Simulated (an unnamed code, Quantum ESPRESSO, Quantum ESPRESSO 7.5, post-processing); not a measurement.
# Ta(100), 5 layers against a metal electrode

Aim: potential against charge for Ta(100), 5 layers facing a metal electrode, and the capacitance that follows.

Program: Quantum ESPRESSO 7.5. Level of theory: plane-wave DFT, PBE, GBRV ultrasoft pseudopotentials (geometry by the unnamed code with PAW datasets; geometry under PBE). Results are calculated unless marked as measured.

**Measured values to reproduce.**

“Anisotropic work function of elemental crystals” (2019, arxiv:1902.07811) quotes from earlier work for Ta (clean (100) face): work function (clean (100) face) 4.1 eV.

Report form: the programs' logs are mostly left out.

## Step 1: Set-up

The cell holds 5 atoms: 5 Ta. Cell: a = 3.310 Å, b = 3.310 Å, c = 21.620 Å, α = 90.0°, β = 90.0°, γ = 90.0°. It derives from Ta. Vacuum lies along c.

## Step 2: Geometry from the unnamed code

A relaxation in the unnamed code fixes the structure of this slab for the runs on it.

Input file input.yaml:

```yaml
crystal:
  lattice:
    - [3.31, 0.0, 0.0]
    - [0.0, 3.31, 0.0]
    - [0.0, 0.0, 21.62]
  atoms:
    - { symbol: Ta, position: [0.0, 0.0, 0.3469010176] }
    - { symbol: Ta, position: [0.5, 0.5, 0.4234505088] }
    - { symbol: Ta, position: [0.0, 0.0, 0.5] }
    - { symbol: Ta, position: [0.5, 0.5, 0.5765494912] }
    - { symbol: Ta, position: [0.0, 0.0, 0.6530989824] }
kpoints:
  mp_grid: { grid: [8, 8, 1] }
hamiltonian:
  xc: pbe
scf:
  occupations: { method: fermi_dirac, width: 0.1 }
  convergence: { dr2_threshold: 1.0e-08 }
efield:
  axis: 3
  dipole_correction: true
  ramp_position: 0.97
  ramp_width: 0.04
relax:
  f_tol: 0.01
  constraints: [{ sites: [0, 1, 2] }]
output:
  write_potential: true
  write_density: true
  volumetric_format: npy
```

Command:

```sh
$ dft run input.yaml --threads 4 --pin off --max-ram 8192MiB --backend cpu --events-out ev --progress --plain --runs-dir out
```

The job ended after 13 s (4 threads of Arm Neoverse V2, shared host; peak memory 0.54 GiB).

Step by step:

| step | energy less that of the first step (eV) | largest force component (eV/Å) |
| --- | --- | --- |
| 1 | 0.0000 | 1.4087 |
| 2 | -0.0312 | 1.8218 |
| 3 | -0.1502 | 0.2403 |
| 4 | -0.1532 | 0.0617 |
| 5 | -0.1537 | 0.0073 |

Forces are held to the 8 operations that the run works with; a distortion that breaks them can't arise in this run.

The atoms that moved most (Å):

| atom | dx | dy | dz | length |
| --- | --- | --- | --- | --- |
| Ta5 | 0.000 | 0.000 | -0.177 | 0.177 |
| Ta4 | 0.000 | 0.000 | 0.038 | 0.038 |

The relaxation lowers the energy by 31 meV an atom. Held were the atoms numbered 1, 2 and 3; the forces quoted are those on the free ones.

Numbers from this step:

```
free energy                     : -49657.7256 eV
energy at zero smearing         : -49657.6354 eV
smearing term TS                : 0.1805 eV
Fermi energy                    : 4.980 eV
symmetry operations             : 8
work function of the upper face : 3.763 eV
work function of the lower face : 3.966 eV
dipole along the normal         : 0.01231 e·Å
```

## Step 3: SCF with pw.x: charge -0.0329 e

ESM with bc3 puts vacuum below and a metal electrode at the cell's upper end, z = c/2, which holds the counter charge and sets the zero of potential. tot_charge counts missing electrons, so a negative value adds electrons. The energies and forces that the log prints for charged cells are not used here.

Level of this step: plane-wave DFT, PBE, GBRV ultrasoft pseudopotentials (Quantum ESPRESSO 7.5).

Input file q0.in:

```
&control
  prefix = 'q0'
  outdir = './out'
  pseudo_dir = './pseudo'
  calculation = 'scf'
  tprnfor = .true.
/
&system
  ibrav = 0
  nat = 5
  ntyp = 1
  ecutwfc = 40
  ecutrho = 200
  occupations = 'smearing'
  smearing = 'mv'
  degauss = 0.02
  assume_isolated = 'esm'
  esm_bc = 'bc3'
  tot_charge = -0.0329
/
&electrons
  conv_thr = 1e-08
  mixing_beta = 0.4
  electron_maxstep = 120
  mixing_mode = 'local-TF'
/
ATOMIC_SPECIES
  Ta  180.9479  ta_pbe_v1.uspp.F.UPF
CELL_PARAMETERS angstrom
  3.31000000000000 0.00000000000000 0.00000000000000
  0.00000000000000 3.31000000000000 0.00000000000000
  0.00000000000000 0.00000000000000 21.62000000000000
ATOMIC_POSITIONS crystal
  Ta  0.000000000000 0.000000000000 -0.033382034364
  Ta  0.500000000000 0.500000000000 0.043167456836
  Ta  0.000000000000 0.000000000000 0.119716948036
  Ta  0.500000000000 0.500000000000 0.198022478801
  Ta  -0.000000000000 0.000000000000 0.264649379415
K_POINTS automatic
  8 8 1 0 0 0
```

Command:

```sh
$ OMP_NUM_THREADS=1 mpirun -n 4 pw.x -nk 4 -in q0.in > q0.out
```

This step gave:

* Fermi energy: -2.291 eV
* slope of the potential below: -0.005555 eV/Å
* vacuum line at the lower end of the cell, over the Fermi level: 4.017 eV
* slope of the potential above: -0.5289 eV/Å
* vacuum line at the upper end of the cell, over the Fermi level: 2.294 eV

The potential energy, planar mean oscillates, so the rows of the table below give means over windows of 1.69 Å about each position, cut where the curve ends. Its maxima inside the range that stand out by 2 % of the span (Å: eV): 0.9: -4.87, 2.6: -4.93, 4.2: -4.95, 8.2: 3.38. Its minima: 0.0: -6.15, 1.8: -6.18, 3.4: -5.81, 5.1: -7.99.

Electrostatic potential energy of an electron; zero at the Fermi level. Potential energy, planar mean against z; means over each step:

| z (Å) | potential energy, planar mean (eV) |
| --- | --- |
| -9.96 | 4.01 |
| -8.28 | 4.01 |
| -6.59 | 4.00 |
| -4.90 | 3.98 |
| -3.21 | 3.61 |
| -1.52 | -2.12 |
| 0.17 | -5.57 |
| 1.86 | -5.52 |
| 3.55 | -5.36 |
| 5.24 | -6.43 |
| 6.93 | -0.0113 |
| 8.62 | 3.26 |
| 10.31 | 2.68 |

The run needed 43 iterations to bring the estimated error under 1e-08 Ry.

Inside the slab this potential holds the local part of the pseudopotentials, which can be repulsive at the nuclei; only its value in the vacuum has a meaning of its own.

Gauss's law asks for a slope of 180.95 q/A = -0.543 eV/Å in the gap; the run gives -0.529.

## Step 4: SCF with pw.x: charge -0.0164 e

The charge is stepped; where the run before has converged, its density is the start.

q1.in, as its differences from the input of step 3:

```diff
@@ -1,3 +1,3 @@
 &control
-  prefix = 'q0'
+  prefix = 'q1'
   outdir = './out'
@@ -18,3 +18,3 @@
   esm_bc = 'bc3'
-  tot_charge = -0.0329
+  tot_charge = -0.0164
 /
@@ -25,2 +25,3 @@
   mixing_mode = 'local-TF'
+  startingpot = 'file'
 /
```

Command:

```sh
$ cp -r out/q0.save out/q1.save
$ OMP_NUM_THREADS=1 mpirun -n 4 pw.x -nk 4 -in q1.in > q1.out
```

This step gave:

- Fermi energy: -3.003 eV
- slope of the potential below: -0.003583 eV/Å
- vacuum line at the lower end of the cell, over the Fermi level: 4.001 eV
- slope of the potential above: -0.2614 eV/Å
- vacuum line at the upper end of the cell, over the Fermi level: 3.006 eV

The electrode's potential over the Fermi level goes from 2.294 to 3.006 eV, the far face's from 4.017 to 4.001 eV.

## Step 5: SCF with pw.x

q2.in, as its differences from the input of step 4:

```diff
@@ -1,3 +1,3 @@
 &control
-  prefix = 'q1'
+  prefix = 'q2'
   outdir = './out'
@@ -18,3 +18,3 @@
   esm_bc = 'bc3'
-  tot_charge = -0.0164
+  tot_charge = 0.0
 /
```

Command:

```sh
$ cp -r out/q1.save out/q2.save
$ OMP_NUM_THREADS=1 mpirun -n 4 pw.x -nk 4 -in q2.in > q2.out
```

Read from the output:

```
Fermi energy                                                   : -3.746 eV
vacuum line at the lower end of the cell, over the Fermi level : 3.991 eV
slope of the potential above                                   : 0.006142 eV/Å
vacuum line at the upper end of the cell, over the Fermi level : 3.748 eV
```

The run needed 22 iterations to bring the estimated error under 1e-08 Ry.

The electrode's potential over the Fermi level goes from 3.006 to 3.748 eV, the far face's from 4.001 to 3.991 eV.

## Step 6: Ground state: charge 0.0164 e

q3.in, as its differences from the input of step 5:

```diff
@@ -1,3 +1,3 @@
 &control
-  prefix = 'q2'
+  prefix = 'q3'
   outdir = './out'
@@ -18,3 +18,3 @@
   esm_bc = 'bc3'
-  tot_charge = 0.0
+  tot_charge = 0.0164
 /
```

Command:

```sh
$ cp -r out/q2.save out/q3.save
$ OMP_NUM_THREADS=1 mpirun -n 4 pw.x -nk 4 -in q3.in > q3.out
```

Read from the output:

| Quantity | Value |
| --- | --- |
| Fermi energy | -4.519 eV |
| vacuum line at the lower end of the cell, over the Fermi level | 3.984 eV |
| slope of the potential above | 0.2748 eV/Å |
| vacuum line at the upper end of the cell, over the Fermi level | 4.520 eV |

The electrode's potential over the Fermi level goes from 3.748 to 4.520 eV, the far face's from 3.991 to 3.984 eV.

## Step 7: SCF with pw.x: charge 0.0329 e

q4.in, as its differences from the input of step 6:

```diff
@@ -1,3 +1,3 @@
 &control
-  prefix = 'q3'
+  prefix = 'q4'
   outdir = './out'
@@ -18,3 +18,3 @@
   esm_bc = 'bc3'
-  tot_charge = 0.0164
+  tot_charge = 0.0329
 /
```

Command:

```sh
$ cp -r out/q3.save out/q4.save
$ OMP_NUM_THREADS=1 mpirun -n 4 pw.x -nk 4 -in q4.in > q4.out
```

Read from the output:

- Fermi energy: -5.328 eV
- vacuum line at the lower end of the cell, over the Fermi level: 3.989 eV
- slope of the potential above: 0.5459 eV/Å
- vacuum line at the upper end of the cell, over the Fermi level: 5.329 eV

The electrode's potential over the Fermi level goes from 4.520 to 5.329 eV, the far face's from 3.984 to 3.989 eV.

## Step 8: Ground state: charge 0.0657 e

q5.in, as its differences from the input of step 7:

```diff
@@ -1,3 +1,3 @@
 &control
-  prefix = 'q4'
+  prefix = 'q5'
   outdir = './out'
@@ -18,3 +18,3 @@
   esm_bc = 'bc3'
-  tot_charge = 0.0329
+  tot_charge = 0.0657
 /
```

Command:

```sh
$ cp -r out/q4.save out/q5.save
$ OMP_NUM_THREADS=1 mpirun -n 4 pw.x -nk 4 -in q5.in > q5.out
```

Numbers from this step:

```
Fermi energy                                                   : -7.027 eV
vacuum line at the lower end of the cell, over the Fermi level : 3.982 eV
slope of the potential above                                   : 1.086 eV/Å
vacuum line at the upper end of the cell, over the Fermi level : 7.028 eV
```

The electrode's potential over the Fermi level goes from 5.329 to 7.028 eV, the far face's from 3.989 to 3.982 eV.

Gauss's law asks for a slope of 180.95 q/A = 1.085 eV/Å in the gap; the run gives 1.086.

Each curve counts from the Fermi level of its own run.

The potential energy (potential at -0.0329 e) oscillates, so the rows of the table below give means over windows of 1.69 Å about each position, cut where the curve ends. Its maxima inside the range that stand out by 2 % of the span (Å: eV): 0.9: -4.87, 2.6: -4.93, 4.2: -4.95, 8.2: 3.38. Its minima: 0.0: -6.15, 1.8: -6.18, 3.4: -5.81, 5.1: -7.99.

The runs together. The potential energy by z; means over each step:

| z (Å) | potential at -0.0329 e (eV) | potential at -0.0164 e (eV) | potential at 0 e (eV) | potential at 0.0164 e (eV) | potential at 0.0329 e (eV) | potential at 0.0657 e (eV) |
| --- | --- | --- | --- | --- | --- | --- |
| -9.96 | 4.01 | 4.00 | 3.99 | 3.98 | 3.99 | 3.98 |
| -8.28 | 4.01 | 3.99 | 3.99 | 3.98 | 3.99 | 3.98 |
| -6.59 | 4.00 | 3.99 | 3.98 | 3.98 | 3.99 | 3.98 |
| -4.90 | 3.98 | 3.97 | 3.97 | 3.97 | 3.97 | 3.97 |
| -3.21 | 3.61 | 3.60 | 3.60 | 3.60 | 3.61 | 3.60 |
| -1.52 | -2.12 | -2.12 | -2.12 | -2.13 | -2.12 | -2.12 |
| 0.17 | -5.57 | -5.57 | -5.57 | -5.57 | -5.56 | -5.57 |
| 1.86 | -5.52 | -5.52 | -5.52 | -5.52 | -5.52 | -5.52 |
| 3.55 | -5.36 | -5.36 | -5.36 | -5.35 | -5.35 | -5.35 |
| 5.24 | -6.43 | -6.43 | -6.42 | -6.43 | -6.42 | -6.43 |
| 6.93 | -0.0113 | -0.0288 | -0.0438 | -0.0580 | -0.0671 | -0.0654 |
| 8.62 | 3.26 | 3.42 | 3.61 | 3.82 | 4.05 | 4.60 |
| 10.31 | 2.68 | 3.19 | 3.74 | 4.32 | 4.93 | 6.24 |

## Step 9: Potential against charge, and the capacitance

This step gave:

| Item | Value |
| --- | --- |
| mean capacitance (straight-line fit) | 3.041 μF/cm² |
| effective gap ε₀/C | 2.912 Å |

Electrode's potential less the Fermi level against charge of the slab:

| charge of the slab (1e13 e/cm²) | electrode's potential less the Fermi level (eV) |
| --- | --- |
| -3.00 | 2.29 |
| -1.50 | 3.01 |
| 0.00 | 3.75 |
| 1.50 | 4.52 |
| 3.00 | 5.33 |
| 6.00 | 7.03 |

The differential capacitance by charge of the slab:

| charge of the slab (1e13 e/cm²) | differential capacitance (μF/cm²) |
| --- | --- |
| -2.25 | 3.39 |
| -0.75 | 3.23 |
| 0.75 | 3.11 |
| 2.25 | 2.98 |
| 4.50 | 2.82 |

## Step 10: Self-consistent run: constant Fermi level -5.5 eV

GC-SCF turns the question round: the Fermi level is set (gcscf_mu, against the electrode) and the charge is found.

mu0.in, as its differences from the input of step 8:

```diff
@@ -1,3 +1,3 @@
 &control
-  prefix = 'q5'
+  prefix = 'mu0'
   outdir = './out'
@@ -18,10 +18,14 @@
   esm_bc = 'bc3'
-  tot_charge = 0.0657
+  lgcscf = .true.
+  gcscf_mu = -5.5
+  gcscf_conv_thr = 0.001
 /
 &electrons
-  conv_thr = 1e-08
-  mixing_beta = 0.4
-  electron_maxstep = 120
-  mixing_mode = 'local-TF'
-  startingpot = 'file'
+  conv_thr = 1e-09
+  mixing_beta = 0.2
+  electron_maxstep = 160
+  mixing_mode = 'TF'
+  diagonalization = 'rmm-davidson'
+  diago_rmm_conv = .false.
+  diago_full_acc = .true.
 /
```

Command:

```sh
$ OMP_NUM_THREADS=1 mpirun -n 4 pw.x -nk 4 -in mu0.in > mu0.out
```

Read from the output:

* Fermi energy: -5.500 eV
* charge found by GC-SCF: 0.03636 e
* vacuum line at the lower end of the cell, over the Fermi level: 3.979 eV
* slope of the potential above: 0.6028 eV/Å
* vacuum line at the upper end of the cell, over the Fermi level: 5.501 eV

Electrostatic potential energy of an electron; zero at the Fermi level. The potential energy, planar mean by z:

z (Å), potential energy, planar mean (eV) and a bar from the least value:
```
    -10.5       3.98 ###########################
    -10.0       3.98 ###########################
     -9.5       3.98 ###########################
     -9.0       3.98 ###########################
     -8.5       3.98 ###########################
     -8.0       3.98 ###########################
     -7.5       3.98 ###########################
     -7.0       3.98 ###########################
     -6.5       3.98 ###########################
     -6.0       3.97 ###########################
     -5.5       3.97 ###########################
     -5.0       3.97 ###########################
     -4.5       3.96 ###########################
     -4.0       3.93 ###########################
     -3.5       3.85 ###########################
     -3.0       3.61 ##########################
     -2.5       2.96 #########################
     -2.0       1.18 #####################
     -1.5      -2.96 ###########
     -1.0      -5.20 ######
     -0.5      -5.53 #####
      0.0      -6.16 ####
      0.5      -5.38 ######
      1.0      -4.93 #######
      1.5      -5.84 #####
      2.0      -5.87 #####
      2.5      -4.99 #######
      3.0      -5.40 ######
      3.5      -5.76 #####
      4.0      -5.05 #######
      4.5      -5.68 #####
      5.0      -7.96 
      5.5      -6.18 ####
      6.0      -5.08 #######
      6.5      -2.86 ############
      7.0       1.14 #####################
      7.5       2.86 ########################
      8.0       3.61 ##########################
      8.5       4.05 ###########################
      9.0       4.39 ############################
      9.5       4.71 #############################
     10.0       5.01 #############################
     10.5       5.32 ##############################
```

Gauss's law asks for a slope of 180.95 q/A = 0.600 eV/Å in the gap; the run gives 0.603.

## Step 11: SCF with pw.x: constant Fermi level -4.5 eV

mu1.in, as its differences from the input of step 10:

```diff
@@ -1,3 +1,3 @@
 &control
-  prefix = 'mu0'
+  prefix = 'mu1'
   outdir = './out'
@@ -19,3 +19,3 @@
   lgcscf = .true.
-  gcscf_mu = -5.5
+  gcscf_mu = -4.5
   gcscf_conv_thr = 0.001
```

Command:

```sh
$ OMP_NUM_THREADS=1 mpirun -n 4 pw.x -nk 4 -in mu1.in > mu1.out
```

This step gave:

```
Fermi energy                                                   : -4.500 eV
charge found by GC-SCF                                         : 0.01601 e
vacuum line at the lower end of the cell, over the Fermi level : 3.992 eV
slope of the potential above                                   : 0.2685 eV/Å
vacuum line at the upper end of the cell, over the Fermi level : 4.501 eV
```

Gauss's law asks for a slope of 180.95 q/A = 0.264 eV/Å in the gap; the run gives 0.268.

(Continued in part 2 of 2.)

[Logs are printed without paths, hosts, clocks, repeated set-up lines and the standing remarks that a program may print on its own settings, such as how far it seeks lower states.]

[Hosts, paths, dates, database ids (printed as entryN), source tags and the programs' standing remarks are cut or masked in the printed files.]

[Maps of the electrostatic potential energy from the unnamed code leave out the sawtooth potential of an applied field or a dipole correction, so their vacuum need not be flat; planar profiles and work functions include it.]
